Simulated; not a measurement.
# GaN (F-43m): Mg_Ga, q = −1, part 2 of 2

One charge state (−1) of a substitutional impurity in GaN (F-43m), run in a cell of 54 host atoms with 1 Ga taken out and 1 Mg put in.

Plane-wave PAW DFT, r2SCAN and HSE06; relaxation and single points of a defect supercell at fixed charge in a uniform background.

So far: Starting point; Relaxing the atoms, r2SCAN.

## Step 3: Levels and charges at this geometry

Level of this step: plane-wave PAW DFT, r2SCAN; single point of a supercell at fixed charge in a uniform background; PAW set soft_1.

This run also reports how far each state near the gap is spread.

The input, qm1.semi/input.yaml:

```yaml
crystal:
  checkpoint: "../qm1.relax.run"
  host: checkpoint
total_charge: -1
basis:
  ecutwfc: 500
  xc_grid: 2
hamiltonian:
  xc: r2scan
  pseudopotentials: { kind: paw, paw: { folder: soft_1 } }
kpoints:
  mp_grid: { grid: [2, 2, 2], shift: [0.5, 0.5, 0.5] }
scf:
  occupations: { method: fermi_dirac, width: 0.01 }
  max_iter: 80
output:
  forces: true
  charged_corrections:
    epsilon: 6.0
    static_epsilon: 10.56
    defect_position: [0.333333, 0.666667, 0.666667]
  eigenvalues: true
  eigenstates: { localisation: true }
checkpoint:
  read: "../qm1.relax.run"
  write: "../qm1.semi.run"
  compress: false
  write_wavefunctions: false
  write_every: 100000
```

Launch:

```sh
> dft run input.yaml --threads 32 --pin off --max-ram 84787MiB --backend cuda --events-out ev --progress --plain --runs-dir out --max-vram 78GiB
```

Numbers of over 12 decimals in the logs are rounded to 6 here.

What it wrote:

```text
[...]
Warning: the atoms were moved onto the symmetric positions of the space group found under crystal.symmetry.tolerance 1.0e-5 (fractional; [...]
Warning: checkpoint.read: the run can stay near the saved state's solution: 31 site(s) moved relative to the saved geometry (max |Δs| = 3.065e-6 fractional); [...]
crystal.checkpoint: the structure is that of <dir>, a `relax` run, at its step 5: its result, under r2scan at a charge of -1 e; 54 atoms read, 0 with a starting moment; crystal.structure_sha256 for this input is
[...]
device memory: the entry about to start is reckoned to put 10.8 GiB on a device that reports 182.5 GiB free (of which the cap on the GPU budget leaves the run 78.0 GiB)
GPU FFT provider: cuFFT
GPU libraries: cuBLAS 13.8.1, cuFFT 12.4.0, cuSOLVER 12.3.2
GPU matrix products: emulated (plane waves: as basis.precision tells), large ones in fixed point in workspaces of 1.00 GiB
Crystal: 54 atoms, lattice volume = 614.353 Å³
Basis set: ecut = 500 eV, 15593 PW (Γ), exchange–correlation on 144×144×144 points (8 copies of the dense FFT grid, shifted against one another)
Bands: 296, of which v1, the nominal top of the filled ones, is band 242 counted from 1 (241 counted from 0)
Symmetry: 1 space group operations
k-points: 4 of 8 (time reversal used)
[...]
GPU buffer pool allocated for 373248 grid points (all kernels)
GPU transforms: local potential and band sums: pruned to the plane-wave sphere, on 72×72×72
[...]
SCF iter   2: F=-110887.667153 eV  HF=-110887.667153 eV  |Δ(HF+E_count)|=   1.19e-8  Δρ=2.07e-6  dr2=1.09e-8  dr2_τ=1.76e-10  Hψ=4280
SCF 1 converged in 2 iterations: F = -110887.667153 eV  dr2 = 1.09e-8
[...]
SCF converged after 2 iterations
Free energy (F): -110887.667153 eV
[...]
Internal energy: -110887.667153 eV  (E = F + TS)
E sigma→0 (E₀):  -110887.667153 eV
Fermi energy:    10.791489 eV
[...]
--- Forces (eV/Å), atoms counted from 1 ---
  atom   1  Ga    -0.00104470    -0.00006881    -0.00009024
  atom   2  N      0.00018593    -0.00021966    -0.00053281
  [... 2 atoms left out ...]
  atom   5  Ga    -0.00116673     0.00134729    -0.00112964
  [... 1 atom left out ...]
  [... 48 more lines of this table ...]
  max |Σ_I F_I| component: 1.02e-2 eV/Å
--- Charged-cell corrections in eV (Makov–Payne, q = -1.000 e, ε = 6.000 of the electrons, 10.560 with the ions) ---
[...]
E_corr1          = +0.407697  (monopole, q²α_M/2εL)
  F Makov-Payne    = n/a  (the rows are of the electrons' constant alone; dft place-levels tells what screens the charge)
[...]
--- Band table (eV) ---
[...]
```

Wall time 2.8 s (1 × NVIDIA GB200 with 32 threads of Arm Neoverse V2, shared host); peak memory 1.5 GiB; 16 s of CPU time.

From eigenstates.tsv, first k-point; energies on the run's zero. The participation number counts the atoms that a state is spread over, of 54; bands count from 0.

```tsv
spin	band	energy (eV)	occupation	participation	largest share on	share
both	236	8.699	2.00	27.1	N28	0.07
both	237	8.837	2.00	7.2	N36	0.33
both	238	8.933	2.00	23.3	N18	0.11
both	239	8.933	2.00	23.3	N30	0.13
both	240	9.358	2.00	22.1	N18	0.13
both	241	9.358	2.00	22.1	N30	0.13
both	242	12.218	0.00	52.5	N2	0.02
both	243	13.948	0.00	52.2	Ga37	0.03
both	244	13.987	0.00	50.1	Ga11	0.03
both	245	13.987	0.00	50.1	Ga27	0.03
both	246	14.010	0.00	48.5	N10	0.03
```

Under r2SCAN at the first k-point of a 2×2×2 shifted mesh, the highest filled state is spread over 22 of 54 atoms, and the lowest empty one, 2.86 eV above it, is spread over 53 of 54 atoms.

## Step 4: Single point, HSE06

Exact exchange opens the gap and lessens the self-interaction that spreads bound carriers; this run is a single point, since a relaxation would cost many times more. This run also reports how far each state near the gap is spread.

qm1.hybm/input.yaml, as its differences from qm1.semi/input.yaml of step 3:

```diff
@@ -5,6 +5,6 @@
 basis:
-  ecutwfc: 500
+  ecutwfc: 420
   xc_grid: 2
 hamiltonian:
-  xc: r2scan
+  xc: hse06
   pseudopotentials: { kind: paw, paw: { folder: soft_1 } }
@@ -24,4 +24,3 @@
 checkpoint:
-  read: "../qm1.relax.run"
-  write: "../qm1.semi.run"
+  write: "../qm1.hybm.run"
   compress: false
```

What it wrote:

```text
[...]
Crystal: 54 atoms, lattice volume = 614.353 Å³
Basis set: ecut = 420 eV, 12039 PW (Γ), exchange–correlation on 128×128×128 points (8 copies of the dense FFT grid, shifted against one another)
Bands: 296, of which v1, the nominal top of the filled ones, is band 242 counted from 1 (241 counted from 0)
Symmetry: 2 space group operations
[...]
k-points: 3 of 8 (time reversal used)
[...]
SCF iter   1: F=—  HF=-110680.600487 eV  |Δ(HF+E_count)|=         —  Δρ=1.08e-1  dr2=6.93e1  Hψ=2512
[...]
SCF iter   2: F=—  HF=-110663.916166 eV  |Δ(HF+E_count)|=    1.67e1  Δρ=3.90e-2  dr2=5.81e0  Hψ=4370
eigensolver tolerance schedule: the retry pair's looser diagonalisation over-reported the residual by 0.10 of it (diagonalisation noise at 0.11 of the residual, at the tolerance the schedule requests for it); [...]
[...]
hybrid outer 2: dexx = +1.890e-5 eV, tail = 5.88e-7 eV, Δε = 3.52e-3 eV (about 9.88e-5 eV left of the loop's levels), ΔF = 1.62e-3 eV/Å (tail 6.28e-4)
hybrid SCF converged: 2 outer / 14 inner (+6 warm-up), last move |dexx| = 1.89e-5 eV, tail = 5.88e-7 eV
Stability not checked: this state was not tested for a lower state beside it, because the functional holds exact exchange (a hybrid, or Hartree-Fock), whose exchange loop this test does not read (fock_operator; see scf.lower_state_search)
Free energy (F): -110676.437923 eV
[...]
Internal energy: -110676.437923 eV  (E = F + TS)
E sigma→0 (E₀):  -110676.437923 eV
Fermi energy:    10.626054 eV
[...]
--- Forces (eV/Å), atoms counted from 1 ---
  atom   1  Ga    -0.00325523    -0.00004810    -0.00004810
  atom   2  N      0.00115342    -0.00124259    -0.00124259
  [... 2 atoms left out ...]
  atom   5  Ga    -0.00247099     0.00254252     0.00321602
  [... 1 atom left out ...]
  [... 48 more lines of this table ...]
  max |Σ_I F_I| component: 3.30e-6 eV/Å
[...]
E_corr1          = +0.407697  (monopole, q²α_M/2εL)
[...]
--- Band table (eV) ---
[...]
```

Elapsed: 13 s, on 1 × NVIDIA GB200 with 32 threads; peak memory 3.6 GiB; 67 s of CPU time.

The column dr2 measures how far the density is from self-consistency, as an energy; F and HF (Harris–Foulkes) agree once it is small.

Under HSE06 at a 2×2×2 shifted mesh the largest force component on this structure is 0.01 eV/Å.

Under HSE06 at the first k-point of a 2×2×2 shifted mesh, the highest filled state is spread over 25 of 54 atoms, and the lowest empty one, 3.69 eV above it, is spread over 53 of 54 atoms.

From the caveats of place-levels on the HSE06 run of this state at a 2×2×2 shifted mesh, each cut to its opening words:

- charge −1: how wide its charge is, is not read beside other atoms or cores, and a band state would take no correction
- charge −1: its alignment with the host at atomic sites is doubtful: the mean over the far sites moves by +0.1305 eV from their farther parts to their nearer, more than [...]

## Step 5: What came out

- charge: −1
- total moment: none, the run has no spin polarisation
- energy gained in the first finished relaxation of this state as set up: 1.75 eV, from the randomly displaced start
- largest displacement from the ideal sites (r2SCAN): 0.07 Å
- neighbours of Mg35 (r2SCAN): N 2.02, N 2.02, N 2.02, N 2.02, Ga 3.17, Ga 3.17, Ga 3.17, Ga 3.17, Ga 3.17, Ga 3.17, Ga 3.17, Ga 3.17, Ga 3.17, Ga 3.17 Å
- correction by place-levels, image charge and alignment (HSE06): 0.31 eV
- move of Mg35 off its site: 0.00 Å
- highest filled state at the first k-point (r2SCAN, 2×2×2 shifted mesh): spread over 22 of 54 atoms
- lowest empty state at the first k-point (r2SCAN, 2×2×2 shifted mesh): 2.86 eV above it, spread over 53 of 54 atoms
- highest filled state at the first k-point (HSE06, 2×2×2 shifted mesh): spread over 25 of 54 atoms
- lowest empty state at the first k-point (HSE06, 2×2×2 shifted mesh): 3.69 eV above it, spread over 53 of 54 atoms

**Reading.** At charge −1 the cell relaxes by 1.75 eV from its start (a figure that depends in part on that start) in its first finished relaxation; after the last one (r2SCAN) atoms stand up to 0.07 Å from the ideal sites; at the first k-point (r2SCAN, 2×2×2 shifted mesh) the highest filled state is spread over 22 of 54 atoms and the lowest empty one lies 2.86 eV above it. place-levels (HSE06) holds charge −1 at 0 μB, and puts (0/−1) at 0.23 eV above the valence top, with a gap of 3.00 eV. The energy fell by 1.748 eV from the randomly displaced start; against the sites as typed, N30 ends farthest off, by 0.07 Å, once the mean shift is taken out. What this leaves open (r2SCAN results): r2SCAN makes the gap too small and tends to spread out bound carriers.

[Logs are printed without paths, hosts, clocks, repeated set-up lines and the standing remarks that a program may print on its own settings, such as how far it seeks lower states.]

[Hosts, paths, dates, database ids (printed as entryN), source tags and the programs' standing remarks are cut or masked in the printed files.]

[A defect's name tells the site on which it was built; relaxed atoms can leave that site.]

[For some hosts the program warned that the k-mesh of the response run may be too coarse for force constants and the static dielectric constant; such warnings are not shown here.]
